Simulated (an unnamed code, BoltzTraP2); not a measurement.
# Carriers in HfO2, part 2 of 3

How do electrons and holes move in HfO2? Find the band edges, their curvature and the transport coefficients against doping.

unnamed code; DFT PBEsol, scalar-relativistic, plane waves, PAW.

So far, gap on the ground-state mesh (eV): step 2 (a first look on a coarse mesh) 4.05; step 3 (relaxing the atoms, k-mesh 6×6×6, smearing width 0.02 eV) 3.98.

**4. Band mesh and path**

Transport needs the bands over the whole zone. They are solved at fixed density on 10×8×8 points, with empty bands.

input.yaml

```yaml
crystal:
  lattice:
    - [5.118, 0.0, 0.0]
    - [0.0, 5.1857, 0.0]
    - [-0.858663, 0.0, 5.213867]
  atoms:
    - { symbol: Hf, position: [0.2765306997, 0.0427986098, 0.2083128589] }
    - { symbol: Hf, position: [0.7234693003, 0.5427986098, 0.2916871411] }
    - { symbol: Hf, position: [0.7234693003, 0.9572013902, 0.7916871411] }
    - { symbol: Hf, position: [0.2765306997, 0.4572013902, 0.7083128589] }
    - { symbol: O, position: [0.4484881682, 0.7579465589, 0.4789457083] }
    - { symbol: O, position: [0.5515118318, 0.2579465589, 0.0210542917] }
    - { symbol: O, position: [0.5515118318, 0.2420534411, 0.5210542917] }
    - { symbol: O, position: [0.4484881682, 0.7420534411, 0.9789457083] }
    - { symbol: O, position: [0.0700213177, 0.3345281569, 0.3437405254] }
    - { symbol: O, position: [0.9299786823, 0.8345281569, 0.1562594746] }
    - { symbol: O, position: [0.9299786823, 0.6654718431, 0.6562594746] }
    - { symbol: O, position: [0.0700213177, 0.1654718431, 0.8437405254] }
kpoints:
  mp_grid: { grid: [6, 6, 6] }
  band_path:
    path:
      - [0.0, 0.0, 0.0]
      - [0.0, 0.5, 0.0]
      - [0.0, 0.5, 0.5]
      - [0.0, 0.0, 0.5]
      - [0.0, 0.0, 0.0]
      - [-0.5, 0.0, 0.5]
      - [-0.5, 0.5, 0.5]
      - [0.0, 0.5, 0.0]
      - [-0.5, 0.5, 0.0]
      - [-0.5, 0.0, 0.0]
      - [0.0, 0.0, 0.0]
    npoints: 8
hamiltonian:
  xc: pbesol
scf:
  occupations: { method: gaussian, width: 0.01 }
  n_extra_bands: 18
output:
  eigenvalues: true
  boltztrap: { nscf_kmesh: [10, 8, 8] }
checkpoint:
  read: start.run
  write: ck
  compress: false
  write_wavefunctions: false
  write_every: 100000
```

On the command line:

```sh
dft run input.yaml --threads 4 --pin off --max-ram 16384MiB --backend cpu --events-out ev --progress --plain --runs-dir out
```

Numbers of over 12 decimals in the logs are rounded to 6 here.

Output:

```text
Warning: checkpoint.read: basis.xc_grid differs: saved 2, current 1 (points along each axis for each point of the dense box; where the key is left out runs that use forces, runs that use the stress, dielectric runs by a finite field, finite-displacement phonons, runs of phonons.displacement_patterns under a GGA or a meta-GGA, phonons by method: dfpt, dielectric runs by the response, runs on support functions, runs on [...]
[...]
Crystal: 12 atoms, lattice volume = 138.378 Å³
Basis set: ecut = 420 eV, 2699 PW (Γ)
Bands: 94, of which v1, the nominal top of the filled ones, is band 76 counted from 1 (75 counted from 0)
Symmetry: 4 space group operations
[...]
k-points: 80 of 216
[...]
SCF iter   1: F=—  HF=-66901.142649 eV  |F-HF|=—  |Δ(HF+E_count)|=         —  Δρ=1.18e-6  dr2=9.27e-10  ethr=1.05e-7  ⟨swp⟩=4.0  Hψ=46600  notcnv=0
eigensolver tolerance schedule: the retry pair's looser diagonalisation over-reported the residual by 171400.57 of it (diagonalisation noise at an unbounded share of the residual, at the tolerance the schedule requests for it); recorded, not acted on — ethr = c·dr2/N_el stays at c = 1.0e-1
[...]
SCF iter   2: F=—  HF=-66901.142649 eV  |F-HF|=—  |Δ(HF+E_count)|=   5.30e-8  Δρ=1.05e-6  dr2=1.04e-9  ethr=1.00e-12  ⟨swp⟩=6.6  Hψ=29927  notcnv=0
SCF iter   3: F=-66901.142649 eV  HF=-66901.142649 eV  |F-HF|=1.46e-10  |Δ(HF+E_count)|=  7.28e-11  Δρ=5.33e-7  dr2=2.22e-10  ethr=1.00e-12  ⟨swp⟩=1.1  Hψ=17350  notcnv=0
SCF 1 converged in 3 iterations: F = -66901.142649 eV  dr2 = 2.22e-10
[...]
NSCF: frozen V_eff on 81 k-points
[...]
SCF converged after 3 iterations
Free energy (F): -66901.142649 eV
[...]
Internal energy: -66901.142649 eV  (E = F + TS)
E sigma→0 (E₀):  -66901.142649 eV
Fermi energy:    15.991542 eV
[...]
--- Band table (eV; the first three rows and the last of 80) ---
  k-point 0: bands = [... 72 lower, 13.4602, 13.4836, 13.7979, 14.0037, 18.4322, 19.0207, 19.1369, 19.4757, ... 14 higher]
  k-point 1: bands = [... 72 lower, 13.2603, 13.4481, 13.6952, 13.9113, 18.4816, 18.9579, 19.0189, 19.5778, ... 14 higher]
  k-point 2: bands = [... 72 lower, 13.2304, 13.3943, 13.4726, 13.6672, 18.5773, 18.8000, 19.0631, 19.3588, ... 14 higher]
  k-point 79: bands = [... 72 lower, 12.9245, 12.9245, 13.2609, 13.2609, 18.4923, 18.4923, 19.1961, 19.1961, ... 14 higher]
```

It took 57 s on 4 threads of Arm Neoverse V2, shared host; peak memory 1.4 GiB; 3.7 min of CPU time.

The electronic bands at the labelled points (eV, zero at the Fermi level of the run; v1 is the highest filled band, c1 the lowest empty one):

| point | v4 | v3 | v2 | v1 | c1 | c2 | c3 | c4 |
| --- | --- | --- | --- | --- | --- | --- | --- | --- |
| Γ | -2.53 | -2.51 | -2.19 | -1.99 | 2.44 | 3.03 | 3.15 | 3.48 |
| halfway | -2.86 | -2.80 | -2.27 | -2.21 | 2.92 | 3.02 | 3.12 | 3.33 |
| Z | -2.83 | -2.83 | -2.45 | -2.45 | 2.94 | 2.94 | 3.53 | 3.53 |
| halfway | -2.79 | -2.79 | -2.54 | -2.54 | 2.94 | 2.94 | 3.25 | 3.25 |
| D | -2.90 | -2.90 | -2.64 | -2.64 | 2.90 | 2.90 | 3.07 | 3.07 |
| halfway | -2.80 | -2.80 | -2.61 | -2.61 | 2.77 | 2.77 | 3.25 | 3.25 |
| B | -2.85 | -2.85 | -2.49 | -2.49 | 2.70 | 2.70 | 3.17 | 3.17 |
| halfway | -2.82 | -2.58 | -2.38 | -2.20 | 2.54 | 2.88 | 3.04 | 3.49 |
| Γ | -2.53 | -2.51 | -2.19 | -1.99 | 2.44 | 3.03 | 3.15 | 3.48 |
| halfway | -2.87 | -2.65 | -2.54 | -2.15 | 2.61 | 2.69 | 3.09 | 3.31 |
| A | -2.99 | -2.99 | -2.49 | -2.49 | 2.32 | 2.32 | 3.46 | 3.46 |
| halfway | -2.86 | -2.86 | -2.62 | -2.62 | 2.35 | 2.35 | 3.35 | 3.35 |
| E | -3.07 | -3.07 | -2.73 | -2.73 | 2.50 | 2.50 | 3.21 | 3.21 |
| halfway | -3.02 | -3.02 | -2.63 | -2.63 | 2.70 | 2.70 | 3.41 | 3.41 |
| Z | -2.83 | -2.83 | -2.45 | -2.45 | 2.94 | 2.94 | 3.53 | 3.53 |
| halfway | -2.85 | -2.85 | -2.65 | -2.65 | 2.76 | 2.76 | 3.35 | 3.35 |
| C2 | -2.92 | -2.92 | -2.61 | -2.61 | 2.69 | 2.69 | 3.20 | 3.20 |
| halfway | -2.87 | -2.66 | -2.64 | -2.35 | 2.30 | 2.68 | 3.20 | 3.38 |
| Y2 | -2.71 | -2.58 | -2.43 | -2.08 | 1.99 | 3.04 | 3.16 | 3.21 |
| halfway | -2.69 | -2.54 | -2.51 | -2.03 | 2.35 | 2.76 | 3.11 | 3.29 |
| Γ | -2.53 | -2.51 | -2.19 | -1.99 | 2.44 | 3.03 | 3.15 | 3.48 |

The path shows an indirect gap of 3.98 eV (valence top at Γ, conduction bottom at Y2). The least direct gap is 4.07 eV.

**5. Curvature at the band edges**

Central differences along 13 directions give the curvature at each extremum. Two step lengths are used, which the caption names.

input.yaml, the sections that differ from step 4:

```yaml
kpoints:
  mp_grid: { grid: [6, 6, 6] }
output:
  eigenvalues: true
  eigenstates:
    kpoints:
      - [-0.5, 0.0, 0.0]
      - [-0.49348356, 0.0, -0.001093284]
      - [-0.5, 0.006602638, 0.0]
      - [-0.5, 0.0, 0.006638502]
      - [-0.495392181, 0.00466877, -0.000773068]
      - [-0.495392181, -0.00466877, -0.000773068]
      - [-0.495392181, 0.0, 0.003921061]
      - [-0.495392181, 0.0, -0.005467198]
      [... 151 more points cut here ...]
# crystal, hamiltonian, scf, checkpoint: as in step 4
```

Output:

```text
[...]
Crystal: 12 atoms, lattice volume = 138.378 Å³
Basis set: ecut = 420 eV, 2699 PW (Γ)
Bands: 94, of which v1, the nominal top of the filled ones, is band 76 counted from 1 (75 counted from 0)
Symmetry: 4 space group operations
[...]
k-points: 80 of 216
[...]
SCF iter   3: F=-66901.142649 eV  HF=-66901.142649 eV  |F-HF|=1.46e-10  |Δ(HF+E_count)|=  7.28e-11  Δρ=5.33e-7  dr2=2.22e-10  ethr=1.00e-12  ⟨swp⟩=1.1  Hψ=17350  notcnv=0
SCF 1 converged in 3 iterations: F = -66901.142649 eV  dr2 = 2.22e-10
[...]
SCF converged after 3 iterations
Free energy (F): -66901.142649 eV
[...]
Internal energy: -66901.142649 eV  (E = F + TS)
E sigma→0 (E₀):  -66901.142649 eV
Fermi energy:    15.991542 eV
[...]
--- Band table (eV; the first three rows and the last of 80) ---
  k-point 0: bands = [... 72 lower, 13.4602, 13.4836, 13.7979, 14.0037, 18.4322, 19.0207, 19.1369, 19.4757, ... 14 higher]
  k-point 1: bands = [... 72 lower, 13.2603, 13.4481, 13.6952, 13.9113, 18.4816, 18.9579, 19.0189, 19.5778, ... 14 higher]
  k-point 2: bands = [... 72 lower, 13.2304, 13.3943, 13.4726, 13.6672, 18.5773, 18.8000, 19.0631, 19.3588, ... 14 higher]
  k-point 79: bands = [... 72 lower, 12.9245, 12.9245, 13.2609, 13.2609, 18.4923, 18.4923, 19.1961, 19.1961, ... 14 higher]
```

It took 41 s on 4 threads; peak memory 1.2 GiB; 2.7 min of CPU time.

This step gave:

* gap: 3.976 eV
* least direct gap at the extrema: 4.071 eV

Principal masses from central differences at 0.008 and 0.03 1/Å; none where several bands meet, where no mass tensor could be fitted or where the gap at the point is too small for a parabola. Band extrema:

| band | point | k1 | k2 | k3 | valleys in the zone | degeneracy | E - E_VBM (eV) | direct gap there (eV) | m1 (m_e) | m2 (m_e) | m3 (m_e) | DOS mass of one valley (m_e) | conductivity mass (m_e) | non-parabolicity (1/eV) |
| --- | --- | --- | --- | --- | --- | --- | --- | --- | --- | --- | --- | --- | --- | --- |
| conduction | Y | -0.5 | 0 | 0 | 1 | 1 | 3.976 | 4.071 | 0.974 | 1.02 | 3.75 | 1.55 | 1.32 | - |
| conduction | Γ | 0 | 0 | 0 | 1 | 1 | 4.428 | 4.428 | 0.601 | 0.913 | 2.72 | 1.14 | 0.959 | - |
| valence | Γ | 0 | 0 | 0 | 1 | 1 | 0 | 4.428 | 1.87 | 2.07 | 6.93 | 3 | 2.58 | - |

Cartesian directions of the cell. Directional masses, by row:

| band | point | branch from the edge | offset from the edge (eV) | m along 100 (m_e) | m along 010 (m_e) | m along 001 (m_e) | m along 110 (m_e) | m along 101 (m_e) | m along 011 (m_e) | m along 111 (m_e) |
| --- | --- | --- | --- | --- | --- | --- | --- | --- | --- | --- |
| conduction | Y | 1 | 0 | 1.17 | 0.973 | 2.55 | 1.06 | 1.11 | 1.41 | 1.06 |
| conduction | Γ | 1 | 0 | 0.921 | 0.6 | 2.65 | 0.727 | 1.22 | 0.981 | 0.911 |
| valence | Γ | 1 | 0 | 6.83 | 1.84 | 2.03 | 2.94 | 3.06 | 2 | 2.52 |

The band alignment (eV, zero at the valence-band maximum):

|  | energy (eV) |
| --- | --- |
| conduction Y | 3.98 |
| conduction Γ | 4.43 |
| valence Γ | 0.00 |

The refined gap is 3.976 eV, within a few meV of the value on the ground-state mesh. Spin–orbit coupling is left out, and with these heavy atoms it can move the edges and change the masses.

(Continued in part 3 of 3.)

[Launcher and loader lines and one remark on files are left out of these logs.]

[Logs are printed without paths, hosts, clocks, repeated set-up lines and the standing remarks that a program may print on its own settings, such as how far it seeks lower states.]

[Hosts, paths, dates, database ids (printed as entryN), source tags and the programs' standing remarks are cut or masked in the printed files.]
